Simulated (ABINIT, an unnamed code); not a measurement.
An input for ABINIT 10.8.3 (AgBr (Fm-3m)):

```
acell 3*1.0 Angstrom
rprim 
  -0.000000000000 2.870150000000 2.870150000000
  2.870150000000 0.000000000000 2.870150000000
  2.870150000000 2.870150000000 0.000000000000
ntypat 2
znucl 47 35
natom 2
typat 1 2
xred 
  0.000000000000 0.000000000000 0.000000000000
  0.500000000000 0.500000000000 0.500000000000
pp_dirpath "pseudos"
pseudos "Ag.upf, Br.upf"
ecut 37
ngkpt 4 4 4
nshiftk 1
shiftk 0 0 0
kptopt 1
chksymbreak 0
istwfk *1
occopt 1
irdwfk 1
optdriver 99
bs_calctype 1
mbpt_sciss 0.917 eV
bs_loband 6
nband 15
bs_exchange_term 0
bs_coulomb_term 11
bs_coupling 0
bs_algorithm 1
bs_freq_mesh 0 8 0.05 eV
zcut 0.15 eV
ecuteps 4
ecutwfn 18.5
inclvkb 2
irdscr 1
indata_prefix "in"
outdata_prefix "out"
tmpdata_prefix "tmp"
```

The database entry behind the starting cell differs from later determinations by our own check (about 0.6 % short of the room-temperature cell), so it need not match the best structure at ambient conditions.

```sh
OMP_NUM_THREADS=1 mpirun -n 8 abinit run.abi > log
```

Q: Estimate wall time and host memory on 8 MPI ranks of AMD EPYC 7R43, shared host.

It took 20 s; on shared hardware allow 10 s to 40 s. Peak host memory was 0.76 GiB.

The kernel grows as the square of the matrix size, and full diagonalisation as its cube.

[Paths, hosts, dates, memory and timing lines, banners, echoed tables and standing remarks are left out of the program output.]

[Logs are printed without paths, hosts, clocks, repeated set-up lines and the standing remarks that a program may print on its own settings, such as how far it seeks lower states.]

[Runs of the session that timed out or met a known fault of the program may be left out.]

[Hosts, paths, dates, database ids (printed as entryN), source tags and the programs' standing remarks are cut or masked in the printed files.]

[G0W0 gaps are taken among the corrected bands and points alone; a level outside them can change the order at an edge.]

[Where the unnamed code stands beside ABINIT at settings called matched, ABINIT's density can come from a denser mesh and the files from another edition; pairs whose starting gaps differed by over 0.03 eV were left out, so agreement reads better than it is.]
